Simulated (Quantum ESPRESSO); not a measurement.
# Bands by layer and vacuum level of bilayer T-PtS2, part 7 of 8

Aim: the bands that angle-resolved photoemission would see on bilayer T-PtS2, and the vacuum level. Spin–orbit coupling is left out of the bands unless a step names it.

Quantum ESPRESSO 7.5; DFT, PBE, plane waves, ultrasoft GBRV pseudopotentials, scalar-relativistic.

So far. Step 2 (The crystal that the slab is cut from: self-consistent …): At this level the gap is 0.84 eV on the k-mesh of the self-consistent run, which can miss the band edges.

### Step 8. Projected DOS and spectra (continued)

Maxima picked by a test of local sharpness, so broad peaks and shoulders can be missing; peaks within 0.45 eV of a curve's cut are left out. Valence peaks, by row:

| photon energy (eV) | binding energy (eV) | height (% of the maximum within 13 eV) | main shell | its share (%) |
| --- | --- | --- | --- | --- |
| 21.2 | 5.931 | 90.79 | Pt 5d | 73.84 |
| 21.2 | 4.281 | 88.24 | Pt 5d | 76.55 |
| 21.2 | 2.831 | 100 | Pt 5d | 81.63 |
| 21.2 | 1.381 | 69.98 | Pt 5d | 52.66 |
| 100 | 12.93 | 44.86 | S 3s | 83.67 |
| 100 | 5.931 | 95.3 | Pt 5d | 58.98 |
| 100 | 4.331 | 92.92 | Pt 5d | 60.49 |
| 100 | 2.781 | 100 | Pt 5d | 67.86 |
| 100 | 1.281 | 85.29 | S 3p | 63.34 |
| 400 | 12.93 | 81.22 | S 3s | 91.44 |
| 400 | 5.931 | 99.11 | S 3p | 48.36 |
| 400 | 4.331 | 96.47 | Pt 5d | 48.08 |
| 400 | 2.781 | 100 | Pt 5d | 56.01 |
| 400 | 1.231 | 96.98 | S 3p | 72.16 |
| 1487 | 12.93 | 39.18 | S 3s | 76.02 |
| 1487 | 5.931 | 84.54 | Pt 5d | 89.48 |
| 1487 | 4.281 | 85.25 | Pt 5d | 89.39 |
| 1487 | 2.831 | 100 | Pt 5d | 92.09 |
| 8048 | 12.93 | 41.55 | S 3s | 73.25 |
| 8048 | 5.931 | 82.38 | Pt 5d | 93.67 |
| 8048 | 4.281 | 83.48 | Pt 5d | 93.12 |
| 8048 | 2.831 | 100 | Pt 5d | 93.94 |

Shapes are the site's partial DOS without matrix elements, which overweights lines from ligand s bands. Table of intensity by emission energy less the core level's binding energy, zero at the valence-band maximum; read off at these points; values in % of the unpolarised maximum:

| emission energy less the core level's binding energy (eV) | S K-beta | S K-beta, E along x | S K-beta, E along y | S K-beta, E along z | S L2,3 | Pt L-beta5 |
| --- | --- | --- | --- | --- | --- | --- |
| -16.50 | 0.530 | 0.485 | 0.485 | 0.620 | 2.12 | 8.21 |
| -16.00 | 0.629 | 0.555 | 0.555 | 0.778 | 3.15 | 9.10 |
| -15.50 | 0.798 | 0.660 | 0.660 | 1.07 | 5.39 | 10.1 |
| -15.00 | 1.11 | 0.838 | 0.838 | 1.65 | 11.4 | 11.3 |
| -14.50 | 1.52 | 1.11 | 1.11 | 2.35 | 21.6 | 12.5 |
| -14.00 | 1.83 | 1.38 | 1.38 | 2.73 | 33.6 | 13.9 |
| -13.50 | 1.99 | 1.54 | 1.54 | 2.88 | 57.5 | 15.2 |
| -13.00 | 1.95 | 1.50 | 1.50 | 2.87 | 95.9 | 16.6 |
| -12.50 | 1.68 | 1.37 | 1.37 | 2.31 | 65.2 | 17.9 |
| -12.00 | 1.48 | 1.35 | 1.35 | 1.73 | 21.1 | 19.2 |
| -11.50 | 1.50 | 1.48 | 1.48 | 1.55 | 8.90 | 20.8 |
| -11.00 | 1.67 | 1.70 | 1.70 | 1.59 | 4.92 | 22.7 |
| -10.50 | 1.94 | 2.03 | 2.03 | 1.76 | 3.14 | 25.1 |
| -10.00 | 2.35 | 2.50 | 2.50 | 2.04 | 2.20 | 28.2 |
| -9.50 | 2.96 | 3.20 | 3.20 | 2.47 | 1.65 | 32.1 |
| -9.00 | 3.90 | 4.29 | 4.29 | 3.13 | 1.30 | 37.0 |
| -8.50 | 5.52 | 6.17 | 6.17 | 4.21 | 1.08 | 43.0 |
| -8.00 | 8.69 | 9.93 | 9.93 | 6.21 | 0.974 | 50.2 |
| -7.50 | 16.3 | 19.2 | 19.2 | 10.7 | 1.08 | 58.4 |
| -7.00 | 33.5 | 39.8 | 39.8 | 20.9 | 1.98 | 67.3 |
| -6.50 | 56.6 | 66.1 | 66.1 | 37.6 | 3.38 | 76.1 |
| -6.00 | 71.4 | 82.6 | 82.6 | 49.0 | 4.08 | 84.2 |
| -5.86 | 71.9 | 82.0 | 82.0 | 51.6 | 4.35 | 86.2 |
| -5.50 | 68.2 | 72.6 | 72.6 | 59.4 | 7.30 | 90.9 |
| -5.00 | 62.4 | 61.0 | 61.0 | 65.4 | 6.00 | 95.8 |
| -4.50 | 65.4 | 61.2 | 61.2 | 73.9 | 8.54 | 98.9 |
| -4.00 | 54.4 | 55.3 | 55.3 | 52.7 | 5.51 | 100.0 |
| -3.50 | 41.7 | 44.6 | 44.6 | 35.8 | 2.12 | 99.1 |
| -3.00 | 53.5 | 54.5 | 54.5 | 51.7 | 4.24 | 96.2 |
| -2.50 | 64.9 | 59.2 | 59.2 | 76.2 | 6.28 | 91.2 |
| -2.00 | 79.4 | 61.4 | 61.4 | 116 | 5.03 | 84.5 |
| -1.50 | 95.8 | 73.6 | 73.6 | 140 | 3.89 | 76.4 |
| -1.26 | 99.8 | 81.1 | 81.1 | 138 | 3.12 | 72.3 |
| -1.16 | 99.8 | 83.0 | 83.0 | 134 | 2.70 | 70.5 |
| -1.00 | 95.2 | 80.9 | 80.9 | 124 | 2.30 | 67.7 |
| -0.50 | 51.4 | 40.5 | 40.5 | 73.4 | 1.26 | 58.8 |
| 0.00 | 24.9 | 18.0 | 18.0 | 38.7 | 0.931 | 50.5 |
| 0.50 | 10.6 | 8.25 | 8.25 | 15.4 | 0.201 | 43.0 |
| 1.00 | 6.03 | 4.93 | 4.93 | 8.25 | 0.162 | 36.5 |

Sums over each group's atoms; left-over states aren't shared out by site. Site centres, by row:

| group | element | shell | occupied states | centre of occupied part (eV) | centre up to the window's top (eV) |
| --- | --- | --- | --- | --- | --- |
| layer 1 | S | 3s | 1.579 | -11.8 | -10.99 |
| layer 1 | S | 3p | 4.062 | -3.439 | -2.215 |
| layer 2 | Pt | 6p | 1.349 | -8.751 | -7.709 |
| layer 2 | Pt | 5d | 8.597 | -4.315 | -3.546 |
| layer 2 | Pt | 6s | 0.683 | -7.513 | -5.379 |
| layer 3 | S | 3s | 1.577 | -11.86 | -11.07 |
| layer 3 | S | 3p | 4.028 | -3.687 | -2.384 |
| middle | S | 3s | 1.577 | -11.86 | -11.07 |
| middle | S | 3p | 4.028 | -3.687 | -2.384 |
| other layers | Pt | 6p | 1.349 | -8.751 | -7.709 |
| other layers | Pt | 5d | 8.597 | -4.315 | -3.546 |
| other layers | Pt | 6s | 0.683 | -7.513 | -5.379 |
| other layers | S | 3s | 1.579 | -11.8 | -10.99 |
| other layers | S | 3p | 4.062 | -3.439 | -2.215 |

Recipe: projected DOS times atomic cross section and asymmetry factor (unpolarised light, 90° from the beam), occupied states only, a Lorentzian width of 0.2 eV growing by 0.05 eV per eV of binding energy, and a resolution of 0.45 eV. Each atom is damped by exp[−depth/(λ cos θ)], θ = 45° from the normal, λ from the universal curve. Curves are cut 10 eV under the photon energy, above any shell that the free atom's threshold puts out of reach, or at the lower edge of the window: 11.2 eV at 21.2 eV, 16.8 eV at 100 eV, 16.8 eV at 400 eV, 16.8 eV at 1486.7 eV and 16.8 eV at 8047.8 eV. Matrix elements of the solid and inelastic losses aren't modelled, nor non-dipole terms, which matter above 3 keV.

Share of each shell in the spectrum's area (%), by photon energy:

| shell | 21.2 eV | 100 eV | 400 eV | 1486.7 eV | 8047.8 eV |
| --- | --- | --- | --- | --- | --- |
| S 3s | 0.0 | 14.6 | 24.7 | 14.1 | 14.7 |
| S 3p | 30.0 | 37.7 | 41.2 | 8.0 | 1.6 |
| Pt 5d | 69.5 | 47.4 | 33.1 | 76.6 | 79.5 |
| Pt 6s | 0.1 | 0.2 | 0.7 | 0.8 | 2.9 |

Cross sections used, in Mb an electron:

| shell | 21.2 eV | 100 eV | 400 eV | 1486.7 eV | 8047.8 eV |
| --- | --- | --- | --- | --- | --- |
| S 3s | - | 0.12 | 0.013 | 9.8e-4 | 1.5e-5 |
| S 3p | 1.1 | 0.13 | 0.0092 | 2.5e-4 | 8.4e-7 |
| Pt 5d | 3.6 | 0.15 | 0.0093 | 0.0022 | 3.4e-5 |
| Pt 6s | 0.067 | 0.0087 | 0.0018 | 2.6e-4 | 1.4e-5 |

### Step 9. Bands by layer

The bands are solved at chosen points on the fixed potential, and their plane-wave coefficients give each state's share by layer.

The input, bands.in:

```
&control
  calculation = 'bands'
  prefix = 'pes'
  outdir = './tmp'
  pseudo_dir = './pp'
  verbosity = 'high'
/
&system
  ibrav = 0
  nat = 6
  ntyp = 2
  ecutwfc = 40.0
  ecutrho = 200.0
  occupations = 'smearing'
  nbnd = 36
  smearing = 'fd'
  degauss = 0.00147
/
&electrons
  conv_thr = 6e-09
  mixing_beta = 0.3
  electron_maxstep = 120
  mixing_mode = 'local-TF'
  diago_full_acc = .true.
/
ATOMIC_SPECIES
S 32.0600 s_pbe_v1.4.uspp.F.UPF
Pt 195.0840 pt_pbe_v1.4.uspp.F.UPF
CELL_PARAMETERS angstrom
 3.546858360 -0.000000000 0.000000000
 -1.773429180 3.071669450 0.000000000
 0.000000000 0.000000000 22.326415200
ATOMIC_POSITIONS crystal
S 0.333333330 0.666666670 0.667867430
Pt 0.000000000 0.000000000 0.611949390
S 0.666666670 0.333333330 0.557167050
S 0.333333330 0.666666670 0.442832950
Pt 0.000000000 0.000000000 0.388050610
S 0.666666670 0.333333330 0.332132570
K_POINTS crystal
48
 0.33333333 0.33333333 0.00000000 1
 0.31666667 0.31666667 0.00000000 1
 0.30000000 0.30000000 0.00000000 1
 0.28333333 0.28333333 0.00000000 1
 0.26666667 0.26666667 0.00000000 1
 0.25000000 0.25000000 0.00000000 1
 ! [... 40 more points ...]
 0.36666667 0.26666667 0.00000000 1
 0.35000000 0.30000000 0.00000000 1
```

Run with:

```console
$ OMP_NUM_THREADS=1 mpirun -n 8 pw.x -nk 8 -in bands.in > bands.out
```

The program printed:

```text
[banner, memory and clock lines left out]
Program PWSCF v.7.5 starts

          URL

     Atomic positions and unit cell read from directory:
     ./tmp/pes.save/

     Message from routine setup:
     using ibrav=0 with symmetry is DISCOURAGED, use correct ibrav instead

     G-vector sticks info

     bravais-lattice index     =            0
     lattice parameter (alat)  =       6.7026  a.u.
     unit-cell volume          =    1641.4737 (a.u.)^3
     number of atoms/cell      =            6
     number of atomic types    =            2
     number of electrons       =        56.00
     number of Kohn-Sham states=           36
     kinetic-energy cutoff     =      40.0000  Ry
     charge density cutoff     =     200.0000  Ry
     Exchange-correlation=  SLA  PW   PBX  PBC
                           (   1   4   3   4   0   0   0)

     celldm(1)=   6.702591  celldm(2)=   0.000000  celldm(3)=   0.000000
     celldm(4)=   0.000000  celldm(5)=   0.000000  celldm(6)=   0.000000

     crystal axes: (cart. coord. in units of alat)
               a(1) = (   1.000000  -0.000000   0.000000 )
               a(2) = (  -0.500000   0.866025   0.000000 )
               a(3) = (   0.000000   0.000000   6.294702 )

     reciprocal axes: (cart. coord. in units 2 pi/alat)
               b(1) = (  1.000000  0.577350 -0.000000 )
               b(2) = (  0.000000  1.154701 -0.000000 )
               b(3) = ( -0.000000 -0.000000  0.158864 )

     PseudoPot. # 1 for S  read from file:
     ./pp/s_pbe_v1.4.uspp.F.UPF
     Pseudo is Ultrasoft + core correction, Zval =  6.0
     Generated by new atomic code, or converted to UPF format
     Using radial grid of  907 points,  6 beta functions with:
                l(1) =   0
                l(2) =   0
                l(3) =   1
                l(4) =   1
                l(5) =   2
                l(6) =   2
     Q(r) pseudized with  8 coefficients,  rinner =    1.300   1.300   1.300
                                                       1.300   1.300

     PseudoPot. # 2 for Pt read from file:
     ./pp/pt_pbe_v1.4.uspp.F.UPF
     Pseudo is Ultrasoft + core correction, Zval = 16.0
     Generated by new atomic code, or converted to UPF format
     Using radial grid of  985 points,  6 beta functions with:
                l(1) =   0
                l(2) =   0
                l(3) =   1
                l(4) =   1
                l(5) =   2
                l(6) =   2
     Q(r) pseudized with  8 coefficients,  rinner =    1.300   1.300   1.300
                                                       1.300   1.300

     atomic species   valence    mass     pseudopotential
     S                 6.00    32.06000     S ( 1.00)
     Pt               16.00   195.08400     Pt( 1.00)

     12 Sym. Ops., with inversion, found

                                    s                        frac. trans.

      isym =  1     identity

 cryst.   s( 1) = (     1          0          0      )
                  (     0          1          0      )
                  (     0          0          1      )

 cart.    s( 1) = (  1.0000000  0.0000000  0.0000000 )
                  (  0.0000000  1.0000000  0.0000000 )
                  (  0.0000000  0.0000000  1.0000000 )

      isym =  2     180 deg rotation - cart. axis [1,0,0]

 cryst.   s( 2) = (     1          0          0      )
                  (    -1         -1          0      )
                  (     0          0         -1      )

 cart.    s( 2) = (  1.0000000  0.0000000  0.0000000 )
                  (  0.0000000 -1.0000000  0.0000000 )
                  (  0.0000000  0.0000000 -1.0000000 )

      isym =  3     120 deg rotation - cryst. axis [0,0,1]

 cryst.   s( 3) = (     0          1          0      )
                  (    -1         -1          0      )
                  (     0          0          1      )

 cart.    s( 3) = ( -0.5000000 -0.8660254  0.0000000 )
                  (  0.8660254 -0.5000000  0.0000000 )
                  (  0.0000000  0.0000000  1.0000000 )

      isym =  4     120 deg rotation - cryst. axis [0,0,-1]

 cryst.   s( 4) = (    -1         -1          0      )
                  (     1          0          0      )
                  (     0          0          1      )

 cart.    s( 4) = ( -0.5000000  0.8660254  0.0000000 )
                  ( -0.8660254 -0.5000000  0.0000000 )
                  (  0.0000000  0.0000000  1.0000000 )

      isym =  5     180 deg rotation - cryst. axis [0,1,0]

 cryst.   s( 5) = (    -1         -1          0      )
[...]
cart.    s( 5) = ( -0.5000000 -0.8660254  0.0000000 )
[...]
isym =  6     180 deg rotation - cryst. axis [1,1,0]

 cryst.   s( 6) = (     0          1          0      )
[...]
cart.    s( 6) = ( -0.5000000  0.8660254  0.0000000 )
[...]
isym =  7     inversion

 cryst.   s( 7) = (    -1          0          0      )
[...]
cart.    s( 7) = ( -1.0000000  0.0000000  0.0000000 )
[...]
isym =  8     inv. 180 deg rotation - cart. axis [1,0,0]

 cryst.   s( 8) = (    -1          0          0      )
[...]
cart.    s( 8) = ( -1.0000000  0.0000000  0.0000000 )
[...]
isym =  9     inv. 120 deg rotation - cryst. axis [0,0,1]

 cryst.   s( 9) = (     0         -1          0      )
[...]
cart.    s( 9) = (  0.5000000  0.8660254  0.0000000 )
[...]
isym = 10     inv. 120 deg rotation - cryst. axis [0,0,-1]

 cryst.   s(10) = (     1          1          0      )
[...]
cart.    s(10) = (  0.5000000 -0.8660254  0.0000000 )
[...]
isym = 11     inv. 180 deg rotation - cryst. axis [0,1,0]

 cryst.   s(11) = (     1          1          0      )
                  (     0         -1          0      )
                  (     0          0          1      )

 cart.    s(11) = (  0.5000000  0.8660254  0.0000000 )
                  (  0.8660254 -0.5000000  0.0000000 )
                  (  0.0000000  0.0000000  1.0000000 )

      isym = 12     inv. 180 deg rotation - cryst. axis [1,1,0]

 cryst.   s(12) = (     0         -1          0      )
                  (    -1          0          0      )
                  (     0          0          1      )

 cart.    s(12) = (  0.5000000 -0.8660254  0.0000000 )
                  ( -0.8660254 -0.5000000  0.0000000 )
                  (  0.0000000  0.0000000  1.0000000 )

   Cartesian axes

     site n.     atom                  positions (alat units)
         1        S      tau(   1) = (  -0.0000000   0.5773503   4.2040262  )
[...]
k(    5) = (   0.2666667   0.4618802   0.0000000), wk =   0.0416667
        k(    6) = (   0.2500000   0.4330127   0.0000000), wk =   0.0416667
        k(    7) = (   0.2333333   0.4041452   0.0000000), wk =   0.0416667
        k(    8) = (   0.2166667   0.3752777   0.0000000), wk =   0.0416667
        k(    9) = (   0.2000000   0.3464102   0.0000000), wk =   0.0416667
        k(   10) = (   0.1833333   0.3175426   0.0000000), wk =   0.0416667
        k(   11) = (   0.1666667   0.2886751   0.0000000), wk =   0.0416667
        k(   12) = (   0.1500000   0.2598076   0.0000000), wk =   0.0416667
        k(   13) = (   0.1333333   0.2309401   0.0000000), wk =   0.0416667
        k(   14) = (   0.1166667   0.2020726   0.0000000), wk =   0.0416667
        k(   15) = (   0.1000000   0.1732051   0.0000000), wk =   0.0416667
        k(   16) = (   0.0833333   0.1443376   0.0000000), wk =   0.0416667
[...]
cryst. coord.
[...]
k(   41) = (   0.4666667   0.0666667   0.0000000), wk =   0.0416667
        k(   42) = (   0.4500000   0.1000000   0.0000000), wk =   0.0416667
        k(   43) = (   0.4333333   0.1333333   0.0000000), wk =   0.0416667
        k(   44) = (   0.4166667   0.1666667   0.0000000), wk =   0.0416667
        k(   45) = (   0.4000000   0.2000000   0.0000000), wk =   0.0416667
        k(   46) = (   0.3833333   0.2333333   0.0000000), wk =   0.0416667
        k(   47) = (   0.3666667   0.2666667   0.0000000), wk =   0.0416667
        k(   48) = (   0.3500000   0.3000000   0.0000000), wk =   0.0416667

     Dense  grid:    78177 G-vectors     FFT dimensions: (  32,  32, 192)

     Smooth grid:    56239 G-vectors     FFT dimensions: (  27,  27, 180)

     Dynamical RAM for                 wfc:       3.85 MB

     Dynamical RAM for     wfc (w. buffer):       3.85 MB

     Dynamical RAM for           str. fact:       2.39 MB

     Dynamical RAM for           local pot:       0.00 MB

     Dynamical RAM for          nlocal pot:      11.56 MB

     Dynamical RAM for                qrad:       2.27 MB

     Dynamical RAM for          rho,v,vnew:       8.08 MB

     Dynamical RAM for           G-vectors:       4.90 MB

     Dynamical RAM for          h,s,v(r/c):       0.24 MB

     Dynamical RAM for          <psi|beta>:       0.06 MB

     Dynamical RAM for                 psi:       7.70 MB

     Dynamical RAM for                hpsi:       7.70 MB

     Dynamical RAM for                spsi:       7.70 MB

     Dynamical RAM for      wfcinit/wfcrot:       7.73 MB

     Dynamical RAM for           addusdens:      29.37 MB

     The potential is recalculated from file :
     ./tmp/pes.save/charge-density

     negative rho (up, down):  3.444E-01 0.000E+00
     Starting wfcs are   40 randomized atomic wfcs

     Band Structure Calculation
     Davidson diagonalization with overlap

     Computing kpt #:     1  of     6 on this pool

     Computing kpt #:     2  of     6 on this pool

     Computing kpt #:     3  of     6 on this pool

     Computing kpt #:     4  of     6 on this pool

     Computing kpt #:     5  of     6 on this pool

     Computing kpt #:     6  of     6 on this pool

     ethr =  1.07E-11,  avg # of iterations = 64.5

     End of band structure calculation

          k = 0.3333 0.5774 0.0000 (  6999 PWs)   bands (ev):

   -51.8891 -51.8891 -51.8890 -51.8890 -51.7903 -51.7902 -11.2970 -11.2970
   -11.1230 -11.1230  -4.5987  -4.3849  -4.3849  -4.3299  -4.1815  -4.1815
    -2.5747  -2.5747  -2.4794  -2.4794  -1.6560  -1.5334  -1.5277  -1.0681
     0.0514   0.0514   0.3512   0.3512   2.8277   2.8277   3.5626   3.5626
     7.3067   8.2975   9.7940   9.7940

          k = 0.3167 0.5485 0.0000 (  7009 PWs)   bands (ev):

   -51.8901 -51.8901 -51.8879 -51.8879 -51.7903 -51.7903 -11.3236 -11.2796
   -11.1276 -11.1276  -4.6470  -4.5283  -4.3761  -4.2142  -4.1364  -4.1130
    -2.5945  -2.5793  -2.5117  -2.4856  -1.6132  -1.5142  -1.5083  -1.0740
    -0.0159   0.0865   0.2491   0.4665   2.7647   2.9213   3.4750   3.6497
     7.3107   8.2687   9.5678   9.8818

          k = 0.3000 0.5196 0.0000 (  7013 PWs)   bands (ev):

   -51.8908 -51.8908 -51.8868 -51.8868 -51.7903 -51.7903 -11.3633 -11.2712
   -11.1420 -11.1412  -4.7146  -4.6586  -4.3633  -4.1727  -4.0335  -3.9403
    -2.6446  -2.6221  -2.5695  -2.5111  -1.4960  -1.4537  -1.4482  -1.0819
    -0.1012   0.0044   0.2521   0.5842   2.7202   3.0434   3.4015   3.7185
     7.3242   8.2066   9.3075   9.8589

          k = 0.2833 0.4907 0.0000 (  7023 PWs)   bands (ev):

   -51.8913 -51.8913 -51.8857 -51.8857 -51.7904 -51.7904 -11.4205 -11.2829
   -11.1603 -11.1575  -4.7489  -4.7411  -4.3598  -4.1422  -3.9220  -3.7731
    -2.7549  -2.6655  -2.6302  -2.5435  -1.3580  -1.3528  -1.3295  -1.0750
    -0.1898  -0.1448   0.3227   0.6987   2.6937   3.1552   3.3661   3.7556
     7.3481   8.1370   9.0807   9.6070

          k = 0.2667 0.4619 0.0000 (  7003 PWs)   bands (ev):

[...]
7.3816   8.0736   8.9000   9.3266

          k = 0.2500 0.4330 0.0000 (  6987 PWs)   bands (ev):

[...]
7.4235   8.0224   8.7637   9.0563

          k = 0.2333 0.4041 0.0000 (  6975 PWs)   bands (ev):

[...]
7.4736   7.9854   8.6516   8.8048

          k = 0.2167 0.3753 0.0000 (  6987 PWs)   bands (ev):

[...]
7.5332   7.9620   8.5220   8.5733

          k = 0.2000 0.3464 0.0000 (  6993 PWs)   bands (ev):

[...]
7.6036   7.9511   8.3406   8.3576

          k = 0.1833 0.3175 0.0000 (  6999 PWs)   bands (ev):

[...]
7.6795   7.9522   8.1286   8.1514

          k = 0.1667 0.2887 0.0000 (  7005 PWs)   bands (ev):

[...]
7.7105   7.9354   7.9679   7.9818

          k = 0.1500 0.2598 0.0000 (  7021 PWs)   bands (ev):

[...]
7.5717   7.7444   7.9988   8.0072

          k = 0.1333 0.2309 0.0000 (  7021 PWs)   bands (ev):

[...]
7.3729   7.5498   8.0601   8.1117

          k = 0.1167 0.2021 0.0000 (  7011 PWs)   bands (ev):

[...]
7.1792   7.3628   8.1227   8.1250

          k = 0.1000 0.1732 0.0000 (  7019 PWs)   bands (ev):

[...]
7.0010   7.1861   7.9247   8.1002

          k = 0.0833 0.1443 0.0000 (  7015 PWs)   bands (ev):

[...]
6.8406   7.0219   7.7297   7.8333

[...]
k = 0.4667 0.3464 0.0000 (  7038 PWs)   bands (ev):

[...]
6.6839   6.8709   7.6905   8.2628

          k = 0.4500 0.3753 0.0000 (  7038 PWs)   bands (ev):

[...]
6.8532   6.9887   7.9028   8.5513

          k = 0.4333 0.4041 0.0000 (  7022 PWs)   bands (ev):

[...]
7.0771   7.1071   8.1719   8.8923

          k = 0.4167 0.4330 0.0000 (  7034 PWs)   bands (ev):

[...]
7.2051   7.3408   8.4716   9.2479

          k = 0.4000 0.4619 0.0000 (  7030 PWs)   bands (ev):

[...]
7.2706   7.6228   8.7803   9.5840

          k = 0.3833 0.4907 0.0000 (  7034 PWs)   bands (ev):

[...]
7.3027   7.8939   9.0849   9.8300

          k = 0.3667 0.5196 0.0000 (  7035 PWs)   bands (ev):

   -51.8911 -51.8911 -51.8866 -51.8866 -51.7903 -51.7903 -11.3526 -11.2825
   -11.1345 -11.1287  -4.7773  -4.7432  -4.3360  -4.2289  -3.9253  -3.8648
    -2.6776  -2.5537  -2.5516  -2.4954  -1.5360  -1.4783  -1.4715  -1.1082
    -0.0413  -0.0019   0.2333   0.5130   2.7999   2.9958   3.3967   3.7476
     7.3113   8.1172   9.3774   9.7796

          k = 0.3500 0.5485 0.0000 (  7001 PWs)   bands (ev):

   -51.8901 -51.8901 -51.8879 -51.8879 -51.7903 -51.7903 -11.3212 -11.2824
   -11.1268 -11.1255  -4.6579  -4.5539  -4.3586  -4.2406  -4.1079  -4.0950
    -2.6109  -2.5585  -2.5015  -2.4903  -1.6192  -1.5177  -1.5115  -1.0775
     0.0006   0.0717   0.2605   0.4491   2.7829   2.9073   3.4723   3.6555
     7.3091   8.2557   9.6443   9.7455

     XML data file, pseudopotentials, collected wavefunctions

                                        0.00s GPU  (     443 calls)
```

It took 68 s on 8 MPI ranks of Arm Neoverse N1, shared host; 9 min of CPU time.

(Part 7 of 8 ends here.)

[Logs are printed without paths, hosts, clocks, repeated set-up lines and the standing remarks that a program may print on its own settings, such as how far it seeks lower states.]

[Hosts, paths, dates, database ids (printed as entryN), source tags and the programs' standing remarks are cut or masked in the printed files.]

[Maps of the electrostatic potential energy from the unnamed code leave out the sawtooth potential of an applied field or a dipole correction, so their vacuum need not be flat; work functions include it.]
